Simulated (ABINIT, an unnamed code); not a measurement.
# A GW chain in ABINIT: NbAgO3 (Pm-3m), part 2 of 3

Aim: the G0W0 gap of NbAgO3 (Pm-3m) on LDA, step by step.

ABINIT 10.8.3.22 (patched build); LDA and many-body steps on it, plane waves. Known limits of the many-body steps: not at the basis limit; d shell near the gap, gap tends to lie low; no spin-orbit coupling; coarse k mesh.

So far. Step 2 (Ground state): The gap is indirect, with the least direct gap 0.20 eV higher.

### Step 3. Bands along the symmetry lines

Level of this step: DFT, LDA, plane waves, norm-conserving pseudopotentials (ABINIT).

The cheap functional maps the bands first; the places of the edges decide which points the dearer methods must see.

File run.abi:

```
acell 3*1.0 Angstrom
rprim 
  4.023986000000 0.000000000000 0.000000000000
  0.000000000000 4.023986000000 0.000000000000
  0.000000000000 0.000000000000 4.023986000000
ntypat 3
znucl 41 47 8
natom 5
typat 1 2 3 3 3
xred 
  0.000000000000 0.000000000000 0.000000000000
  0.500000000000 0.500000000000 0.500000000000
  0.500000000000 0.000000000000 0.000000000000
  0.000000000000 0.500000000000 0.000000000000
  0.000000000000 0.000000000000 0.500000000000
pp_dirpath "pseudos"
pseudos "Nb.upf, Ag.upf, O.upf"
ecut 39
iscf -2
irdden 1
kptopt 0
nkpt 50
kpt 
  0.00000000 0.00000000 0.00000000
  0.00000000 0.06250000 0.00000000
  0.00000000 0.12500000 0.00000000
  0.00000000 0.18750000 0.00000000
  0.00000000 0.25000000 0.00000000
  0.00000000 0.31250000 0.00000000
  0.00000000 0.37500000 0.00000000
  0.00000000 0.43750000 0.00000000
  0.00000000 0.50000000 0.00000000
  0.06250000 0.50000000 0.00000000
  0.12500000 0.50000000 0.00000000
  0.18750000 0.50000000 0.00000000
  0.25000000 0.50000000 0.00000000
  0.31250000 0.50000000 0.00000000
  0.37500000 0.50000000 0.00000000
  0.43750000 0.50000000 0.00000000
  0.50000000 0.50000000 0.00000000
  0.43750000 0.43750000 0.00000000
  0.37500000 0.37500000 0.00000000
  0.31250000 0.31250000 0.00000000
  0.25000000 0.25000000 0.00000000
  0.18750000 0.18750000 0.00000000
  0.12500000 0.12500000 0.00000000
  0.06250000 0.06250000 0.00000000
  0.00000000 0.00000000 0.00000000
  0.06250000 0.06250000 0.06250000
  0.12500000 0.12500000 0.12500000
  0.18750000 0.18750000 0.18750000
  0.25000000 0.25000000 0.25000000
  0.31250000 0.31250000 0.31250000
  0.37500000 0.37500000 0.37500000
  0.43750000 0.43750000 0.43750000
  0.50000000 0.50000000 0.50000000
  0.43750000 0.50000000 0.43750000
  0.37500000 0.50000000 0.37500000
  0.31250000 0.50000000 0.31250000
  0.25000000 0.50000000 0.25000000
  0.18750000 0.50000000 0.18750000
  0.12500000 0.50000000 0.12500000
  0.06250000 0.50000000 0.06250000
  0.00000000 0.50000000 0.00000000
  0.50000000 0.50000000 0.50000000
  0.50000000 0.50000000 0.43750000
  0.50000000 0.50000000 0.37500000
  0.50000000 0.50000000 0.31250000
  0.50000000 0.50000000 0.25000000
  0.50000000 0.50000000 0.18750000
  0.50000000 0.50000000 0.12500000
  0.50000000 0.50000000 0.06250000
  0.50000000 0.50000000 0.00000000
istwfk *1
nband 32
nbdbuf 2
tolwfr 1e-08
nstep 40
prtwf 0
prtvol 0
indata_prefix "in"
outdata_prefix "out"
tmpdata_prefix "tmp"
```

Run with:

```console
abinit run.abi > log
```

Numbers of over 12 decimals in the logs are rounded to 6 here.

The program printed:

```text
.Version 10.8.3.22 of ABINIT. v10.8.2 released Aug 2026.

 Symmetries : space group Pm -3 m (#221); Bravais cP (primitive cubic)
[... echo of the input left out ...]
== DATASET  1 ==================================================================
-   mpi_nproc: 1, omp_nthreads: -1 (-1 if OMP is not activated)

--- !DatasetInfo
iteration_state: {dtset: 1, }
dimensions: {natom: 5, nkpt: 50, mband: 32, nsppol: 1, nspinor: 1, nspden: 1, mpw: 5148, }
cutoff_energies: {ecut:  39.0, pawecutdg:  -1.0, }
electrons: {nelect:   5.00000000E+01, charge:   0.00000000E+00, occopt:   1.00000000E+00, tsmear:   1.00000000E-02, }

 Real(R)+Recip(G) space primitive vectors, cartesian coordinates (Bohr,Bohr^-1):
 R(1)=  7.6042315  0.0000000  0.0000000  G(1)=  0.1315057  0.0000000  0.0000000
 R(2)=  0.0000000  7.6042315  0.0000000  G(2)=  0.0000000  0.1315057  0.0000000
 R(3)=  0.0000000  0.0000000  7.6042315  G(3)=  0.0000000  0.0000000  0.1315057
 Unit cell volume ucvol=  4.3970964E+02 bohr^3
 Angles (23,13,12)=  9.00000000E+01  9.00000000E+01  9.00000000E+01 degrees

 getcut: wavevector=  0.0000  0.0000  0.0000  ngfft=  45  45  45
         ecut(hartree)=     39.000   => boxcut(ratio)=   2.05826

--- Pseudopotential description ------------------------------------------------
- Nb Generated using ONCVPSP code by D. R. Hamann
- 41.00000  13.00000  180309                  znucl, zion, pspdat
12 -1012 2 -1 1640                            pspcod,pspxc,lmax,lloc,mmax
     nproj     2     2     2
  pspatm : epsatm=   15.61732872
         --- l  ekb(1:nproj) -->
             0   12.968753    1.356713
             1    7.783501    0.786085
             2    3.475994    1.080394
 pspatm: atomic psp has been read  and splines computed

- Ag Generated using ONCVPSP code by D. R. Hamann
- 47.00000  19.00000  180309                  znucl, zion, pspdat
12 -1012 2 -1 1484                            pspcod,pspxc,lmax,lloc,mmax
     nproj     2     2     2
  pspatm : epsatm=   27.75151743
         --- l  ekb(1:nproj) -->
[...]
pspatm: atomic psp has been read  and splines computed

- O Generated using ONCVPSP code by D. R. Hamann
-  8.00000   6.00000  201201                  znucl, zion, pspdat
12 -1012 2 -1 926                             pspcod,pspxc,lmax,lloc,mmax
     nproj     2     2     1
  pspatm : epsatm=    6.27558587
         --- l  ekb(1:nproj) -->
[...]
2   -1.033686
 pspatm: atomic psp has been read  and splines computed

--------------------------------------------------------------------------------

================================================================================
 prteigrs : about to open file out_EIG
 Non-SCF case, kpt    1 (  0.00000  0.00000  0.00000), residuals and eigenvalues=
  3.15E-09  8.75E-09  1.01E-09  1.73E-09  3.53E-09  1.18E-09  1.96E-09  4.37E-09
[...]
Non-SCF case, kpt   49 (  0.50000  0.50000  0.06250), residuals and eigenvalues=
[...]
5.0960E-01  5.0960E-01
 Non-SCF case, kpt   50 (  0.50000  0.50000  0.00000), residuals and eigenvalues=
[...]
1.4596E-01  1.5728E-01  1.6389E-01  1.6632E-01  1.9118E-01  1.9118E-01
  2.1416E-01  3.5370E-01  3.5370E-01  3.8152E-01  4.0688E-01  4.4597E-01
  5.0773E-01  5.0773E-01

--- !ResultsGS
iteration_state: {dtset: 1, }
comment   : Summary of ground state results
lattice_vectors:
- [  7.6042315,   0.0000000,   0.0000000, ]
- [  0.0000000,   7.6042315,   0.0000000, ]
- [  0.0000000,   0.0000000,   7.6042315, ]
lattice_lengths: [   7.60423,    7.60423,    7.60423, ]
lattice_angles: [ 90.000,  90.000,  90.000, ] # degrees, (23, 13, 12)
lattice_volume:   4.3970964E+02
convergence: {deltae:  0.000E+00, res2:  0.000E+00, residm:  9.967E-09, diffor:  0.000E+00, }
etotal    :  -2.66940810E+02
entropy   :   0.00000000E+00
fermie    :   2.14156995E-01
cartesian_stress_tensor: null
pressure_GPa: null
xred      :
- [  0.0000E+00,   0.0000E+00,   0.0000E+00, Nb]
- [  5.0000E-01,   5.0000E-01,   5.0000E-01, Ag]
- [  5.0000E-01,   0.0000E+00,   0.0000E+00,  O]
- [  0.0000E+00,   5.0000E-01,   0.0000E+00,  O]
- [  0.0000E+00,   0.0000E+00,   5.0000E-01,  O]
cartesian_forces: null
force_length_stats: {min: null, max: null, mean: null, }

 Integrated electronic density in atomic spheres:
 ------------------------------------------------
 Atom  Sphere_radius  Integrated_density
[...]
================================================================================

 ----iterations are completed or convergence reached----

 Mean square residual over all n,k,spin=   53.223E-10; max=  99.675E-10
 reduced coordinates (array xred) for    5 atoms
[...]
0.000000000000      0.500000000000      0.000000000000
       0.000000000000      0.000000000000      0.500000000000

 cartesian coordinates (angstrom) at end:
    1      0.000000     0.000000     0.000000
    2      2.011993     2.011993     2.011993
    3      2.011993     0.000000     0.000000
    4      0.000000     2.011993     0.000000
    5      0.000000     0.000000     2.011993
 length scales=  1.889726125908  1.889726125908  1.889726125908 bohr
              =  1.000000000000  1.000000000000  1.000000000000 angstroms
 prteigrs : about to open file out_EIG
 Eigenvalues (hartree) for nkpt=  50  k points:
 kpt#   1, nband= 32, wtk=  1.00000, kpt=  0.0000  0.0000  0.0000 (reduced coord)
[...]
kpt#   2, nband= 32, wtk=  1.00000, kpt=  0.0000  0.0625  0.0000 (reduced coord)
[...]
kpt#   3, nband= 32, wtk=  1.00000, kpt=  0.0000  0.1250  0.0000 (reduced coord)
[...]
kpt#  49, nband= 32, wtk=  1.00000, kpt=  0.5000  0.5000  0.0625 (reduced coord)
[...]
kpt#  50, nband= 32, wtk=  1.00000, kpt=  0.5000  0.5000  0.0000 (reduced coord)
[...]
0.13262    0.13262    0.14596    0.15728    0.16389    0.16632    0.19118    0.19118
   0.21416    0.35370    0.35370    0.38152    0.40688    0.44597    0.50773    0.50773

== END DATASET(S) ==============================================================
================================================================================

 -outvars: echo values of variables after computation  --------
            nband          32
             nkpt          50
          spgroup         221
 [... the other variables as echoed above ...]

 Calculation completed.
```

This step gave:

```yaml
gap: 1.309 eV
k_of_the_valence_top: 0.5, 0.5, 0
k_of_the_conduction_bottom: 0, 0.5, 0
least_direct_gap: 1.513 eV
```

The gap is 1.309 eV, as in the run before at this level.

The electronic bands at the labelled points (eV, zero at the top of the highest filled band):

```
    point  band 22  band 23  band 24  band 25  band 26  band 27  band 28  band 29
        Γ    -1.34    -1.10    -1.10    -1.10     1.46     1.46     1.46     1.50
  halfway    -1.38    -0.61    -0.60    -0.60     1.39     2.69     2.69     2.77
        X    -1.39    -0.27    -0.20    -0.20     1.31     3.77     3.77     4.63
  halfway    -1.02    -0.77    -0.52    -0.29     2.66     3.78     4.01     4.92
        M    -1.30    -0.63    -0.63     0.00     3.80     3.80     4.55     5.24
  halfway    -1.12    -0.75    -0.63    -0.58     2.64     2.72     2.98     4.00
        Γ    -1.34    -1.10    -1.10    -1.10     1.46     1.46     1.46     1.50
  halfway    -1.24    -0.85    -0.24    -0.24     2.76     3.44     3.44     4.41
        R    -1.30    -0.30    -0.30    -0.30     3.14     4.85     4.85     4.85
  halfway    -1.10    -0.41    -0.37    -0.26     3.28     3.85     4.30     4.63
        X    -1.39    -0.27    -0.20    -0.20     1.31     3.77     3.77     4.63
jump to R    -1.30    -0.30    -0.30    -0.30     3.14     4.85     4.85     4.85
  halfway    -1.29    -0.37    -0.37    -0.14     3.88     4.18     4.18     4.92
        M    -1.30    -0.63    -0.63     0.00     3.80     3.80     4.55     5.24
```

### Step 4. Empty states on the mesh, 2×2×2 mesh, 60 bands

The sums over transitions need many empty states on a uniform mesh; this step solves for them.

File run.abi:

```
acell 3*1.0 Angstrom
rprim 
  4.023986000000 0.000000000000 0.000000000000
  0.000000000000 4.023986000000 0.000000000000
  0.000000000000 0.000000000000 4.023986000000
ntypat 3
znucl 41 47 8
natom 5
typat 1 2 3 3 3
xred 
  0.000000000000 0.000000000000 0.000000000000
  0.500000000000 0.500000000000 0.500000000000
  0.500000000000 0.000000000000 0.000000000000
  0.000000000000 0.500000000000 0.000000000000
  0.000000000000 0.000000000000 0.500000000000
pp_dirpath "pseudos"
pseudos "Nb.upf, Ag.upf, O.upf"
ecut 39
ngkpt 2 2 2
nshiftk 1
shiftk 0 0 0
kptopt 1
chksymbreak 0
iscf -2
irdden 1
istwfk *1
nband 60
nbdbuf 4
tolwfr 1e-09
nstep 60
prtvol 0
indata_prefix "in"
outdata_prefix "out"
tmpdata_prefix "tmp"
```

Run with:

```console
abinit run.abi > log
```

The program printed:

```text
.Version 10.8.3.22 of ABINIT. v10.8.2 released Aug 2026.

 Symmetries : space group Pm -3 m (#221); Bravais cP (primitive cubic)
[... echo of the input left out ...]
== DATASET  1 ==================================================================
-   mpi_nproc: 1, omp_nthreads: -1 (-1 if OMP is not activated)

--- !DatasetInfo
iteration_state: {dtset: 1, }
dimensions: {natom: 5, nkpt: 4, mband: 60, nsppol: 1, nspinor: 1, nspden: 1, mpw: 5137, }
cutoff_energies: {ecut:  39.0, pawecutdg:  -1.0, }
electrons: {nelect:   5.00000000E+01, charge:   0.00000000E+00, occopt:   1.00000000E+00, tsmear:   1.00000000E-02, }

 Real(R)+Recip(G) space primitive vectors, cartesian coordinates (Bohr,Bohr^-1):
 R(1)=  7.6042315  0.0000000  0.0000000  G(1)=  0.1315057  0.0000000  0.0000000
 R(2)=  0.0000000  7.6042315  0.0000000  G(2)=  0.0000000  0.1315057  0.0000000
 R(3)=  0.0000000  0.0000000  7.6042315  G(3)=  0.0000000  0.0000000  0.1315057
 Unit cell volume ucvol=  4.3970964E+02 bohr^3
 Angles (23,13,12)=  9.00000000E+01  9.00000000E+01  9.00000000E+01 degrees

 getcut: wavevector=  0.0000  0.0000  0.0000  ngfft=  45  45  45
         ecut(hartree)=     39.000   => boxcut(ratio)=   2.05826

--- Pseudopotential description ------------------------------------------------
- Nb Generated using ONCVPSP code by D. R. Hamann
- 41.00000  13.00000  180309                  znucl, zion, pspdat
12 -1012 2 -1 1640                            pspcod,pspxc,lmax,lloc,mmax
     nproj     2     2     2
  pspatm : epsatm=   15.61732872
         --- l  ekb(1:nproj) -->
             0   12.968753    1.356713
             1    7.783501    0.786085
             2    3.475994    1.080394
 pspatm: atomic psp has been read  and splines computed

- Ag Generated using ONCVPSP code by D. R. Hamann
- 47.00000  19.00000  180309                  znucl, zion, pspdat
12 -1012 2 -1 1484                            pspcod,pspxc,lmax,lloc,mmax
     nproj     2     2     2
  pspatm : epsatm=   27.75151743
         --- l  ekb(1:nproj) -->
[...]
pspatm: atomic psp has been read  and splines computed

- O Generated using ONCVPSP code by D. R. Hamann
-  8.00000   6.00000  201201                  znucl, zion, pspdat
12 -1012 2 -1 926                             pspcod,pspxc,lmax,lloc,mmax
     nproj     2     2     1
  pspatm : epsatm=    6.27558587
         --- l  ekb(1:nproj) -->
[...]
2   -1.033686
 pspatm: atomic psp has been read  and splines computed

--------------------------------------------------------------------------------

================================================================================
 prteigrs : about to open file out_EIG
 Non-SCF case, kpt    1 (  0.00000  0.00000  0.00000), residuals and eigenvalues=
  6.43E-10  3.98E-10  3.31E-10  5.71E-10  9.65E-10  3.24E-10  4.26E-10  9.59E-10
  1.66E-10  1.59E-10  8.98E-10  3.27E-10  4.62E-10  9.69E-10  2.37E-10  2.86E-10
  1.75E-10  1.74E-10  3.29E-10  9.96E-11  1.57E-10  2.90E-10  1.62E-10  2.95E-10
[...]
3.92E-10  7.75E-10  6.04E-10  2.53E-04
 -3.0516E+00 -1.8106E+00 -1.7139E+00 -1.7139E+00 -1.7139E+00 -9.3303E-01
 -9.3303E-01 -9.3303E-01 -4.1798E-01 -3.9664E-01 -3.9664E-01  1.0770E-01
  1.0770E-01  1.0770E-01  1.5233E-01  1.5233E-01  1.5515E-01  1.5515E-01
[...]
1.1627E+00  1.1627E+00  1.1627E+00  1.3308E+00  1.3308E+00  1.3308E+00
  1.3842E+00  1.3842E+00  1.4085E+00  1.4085E+00  1.4085E+00  1.5202E+00
 prteigrs : prtvol=0 or 1, do not print more k-points.

--- !ResultsGS
iteration_state: {dtset: 1, }
comment   : Summary of ground state results
lattice_vectors:
- [  7.6042315,   0.0000000,   0.0000000, ]
- [  0.0000000,   7.6042315,   0.0000000, ]
- [  0.0000000,   0.0000000,   7.6042315, ]
lattice_lengths: [   7.60423,    7.60423,    7.60423, ]
lattice_angles: [ 90.000,  90.000,  90.000, ] # degrees, (23, 13, 12)
lattice_volume:   4.3970964E+02
convergence: {deltae:  0.000E+00, res2:  0.000E+00, residm:  9.848E-10, diffor:  0.000E+00, }
etotal    :  -2.66940810E+02
entropy   :   0.00000000E+00
fermie    :   2.14156995E-01
cartesian_stress_tensor: null
pressure_GPa: null
xred      :
- [  0.0000E+00,   0.0000E+00,   0.0000E+00, Nb]
- [  5.0000E-01,   5.0000E-01,   5.0000E-01, Ag]
- [  5.0000E-01,   0.0000E+00,   0.0000E+00,  O]
- [  0.0000E+00,   5.0000E-01,   0.0000E+00,  O]
- [  0.0000E+00,   0.0000E+00,   5.0000E-01,  O]
cartesian_forces: null
force_length_stats: {min: null, max: null, mean: null, }

 Integrated electronic density in atomic spheres:
 ------------------------------------------------
 Atom  Sphere_radius  Integrated_density
[...]
================================================================================

 ----iterations are completed or convergence reached----

 Mean square residual over all n,k,spin=   44.643E-11; max=  98.485E-11
 reduced coordinates (array xred) for    5 atoms
[...]
0.000000000000      0.500000000000      0.000000000000
       0.000000000000      0.000000000000      0.500000000000

 cartesian coordinates (angstrom) at end:
    1      0.000000     0.000000     0.000000
    2      2.011993     2.011993     2.011993
    3      2.011993     0.000000     0.000000
    4      0.000000     2.011993     0.000000
    5      0.000000     0.000000     2.011993
 length scales=  1.889726125908  1.889726125908  1.889726125908 bohr
              =  1.000000000000  1.000000000000  1.000000000000 angstroms
 prteigrs : about to open file out_EIG
 Eigenvalues (hartree) for nkpt=   4  k points:
 kpt#   1, nband= 60, wtk=  0.12500, kpt=  0.0000  0.0000  0.0000 (reduced coord)
[...]
0.94351    0.96963    0.96963    0.96963    1.01035    1.01035    1.01035    1.07929
   1.16266    1.16266    1.16266    1.33076    1.33076    1.33076    1.38421    1.38421
   1.40846    1.40846    1.40846    1.52022
 prteigrs : prtvol=0 or 1, do not print more k-points.

== END DATASET(S) ==============================================================
================================================================================

 -outvars: echo values of variables after computation  --------
            nband          60
             nkpt           4
          spgroup         221
 [... the other variables as echoed above ...]

 Calculation completed.
```

This step gave:

- gap: 1.309 eV
- k of the valence top: 0.5, 0.5, 0
- k of the conduction bottom: 0.5, 0, 0
- least direct gap: 1.513 eV
- k points computed: 4
- lowest point of the top converged band, above the valence top: 30.48 eV

On this mesh the gap is 1.309 eV.

### Step 5. Screening, 2×2×2 mesh, 56 bands, screening to 98 eV

The RPA dielectric matrix is built and inverted for each q.

This step: RPA screening on LDA, plane waves, norm-conserving pseudopotentials.

run.abi, as its differences from that of step 4:

```diff
@@ -23,10 +23,11 @@
 chksymbreak 0
-iscf -2
-irdden 1
 istwfk *1
-nband 60
-nbdbuf 4
-tolwfr 1e-09
-nstep 60
-prtvol 0
+occopt 1
+irdwfk 1
+optdriver 3
+nband 56
+ecuteps 3.6
+inclvkb 2
+awtr 1
+symchi 1
 indata_prefix "in"
```

Run with:

```console
abinit run.abi > log
```

The program printed:

```text
.Version 10.8.3.22 of ABINIT. v10.8.2 released Aug 2026.

 Symmetries : space group Pm -3 m (#221); Bravais cP (primitive cubic)
[... echo of the input left out ...]
== DATASET  1 ==================================================================
-   mpi_nproc: 1, omp_nthreads: -1 (-1 if OMP is not activated)

--- !DatasetInfo
iteration_state: {dtset: 1, }
dimensions: {natom: 5, nkpt: 4, mband: 56, nsppol: 1, nspinor: 1, nspden: 1, mpw: 5137, }
cutoff_energies: {ecut:  39.0, pawecutdg:  -1.0, }
electrons: {nelect:   5.00000000E+01, charge:   0.00000000E+00, occopt:   1.00000000E+00, tsmear:   1.00000000E-02, }

 SCREENING: Calculation of the susceptibility and dielectric matrices

 Based on a program developped by R.W. Godby, V. Olevano, G. Onida, and L. Reining.
 Incorporated in ABINIT by V. Olevano, G.-M. Rignanese, and M. Torrent.
.Using double precision arithmetic ; gwpc =  8

[... cell and pseudopotentials left out ...]
--------------------------------------------------------------------------------

 ==== K-mesh for the wavefunctions ====
 Number of points in the irreducible wedge :     4
[... list of points left out ...]
 Together with 48 symmetry operations and time-reversal symmetry
 yields     8 points in the full Brillouin Zone.

 ==== Q-mesh for the screening function ====
 Number of points in the irreducible wedge :     4
[... list of points left out ...]
 Together with 48 symmetry operations and time-reversal symmetry
 yields     8 points in the full Brillouin Zone.

 setmesh: FFT mesh size selected  =    27x   27x   27
          total number of points  =        19683

 vcoul_init : cutoff-mode = AUXILIARY_FUNCTION
 q-points for optical limit:   1
     1)      0.000010    0.000020    0.000030

- screening: taking advantage of time-reversal symmetry
- Maximum band index for partially occupied states nbvw = 25
- Remaining bands to be divided among processors   nbcw = 31
- Number of bands treated by each node ~31

 Number of electrons calculated from density =   50.0000; Expected =   50.0000
 average of density, n =  0.113711
 r_s =    1.2805
 omega_plasma =   32.5280 [eV]

 calculating chi0 at frequencies [eV] :
  1    0.000000E+00    0.000000E+00
  2    0.000000E+00    3.252802E+01

--------------------------------------------------------------------------------
  q-point number  1        q = ( 0.000000, 0.000000, 0.000000) [r.l.u.]
--------------------------------------------------------------------------------
[... chi0 elements left out ...]
 For q-point:  0.000010 0.000020 0.000030
  dielectric constant =  18.3683
  dielectric constant without local fields =  19.1737

  Average fulfillment of the sum rule on Im[epsilon] for q-point    1 :     27.37  [%]
[... wings left out ...]
  q-point number  2        q = ( 0.500000, 0.000000, 0.000000) [r.l.u.]
--------------------------------------------------------------------------------
[... chi0 elements left out ...]
  Average fulfillment of the sum rule on Im[epsilon] for q-point    2 :     37.51  [%]

 [... 2 further q-points ...]
```

This step gave:

| Item | Value |
| --- | --- |
| ε∞ with local fields, on this mesh, along the program's q direction | 18.37 |
| the same without local fields | 19.17 |
| plasma frequency | 32.53 eV |
| plane waves in the screening matrix | 147 |

Local fields lower ε∞ by 4 %. On a Γ-centred mesh this coarse the value itself is usually too large, while a short band sum pulls it down.

[end of part 2 of 3]

[Paths, hosts, dates, memory and timing lines, banners, echoed tables and standing remarks are left out of the program output.]

[Logs are printed without paths, hosts, clocks, repeated set-up lines and the standing remarks that a program may print on its own settings, such as how far it seeks lower states.]

[Runs of the session that timed out or met a known fault of the program may be left out.]

[Hosts, paths, dates, database ids (printed as entryN), source tags and the programs' standing remarks are cut or masked in the printed files.]

[G0W0 gaps are taken among the corrected bands and points alone; a level outside them can change the order at an edge.]

[Where the unnamed code stands beside ABINIT at settings called matched, ABINIT's density can come from a denser mesh and the files from another edition; pairs whose starting gaps differed by over 0.03 eV were left out, so agreement reads better than it is.]
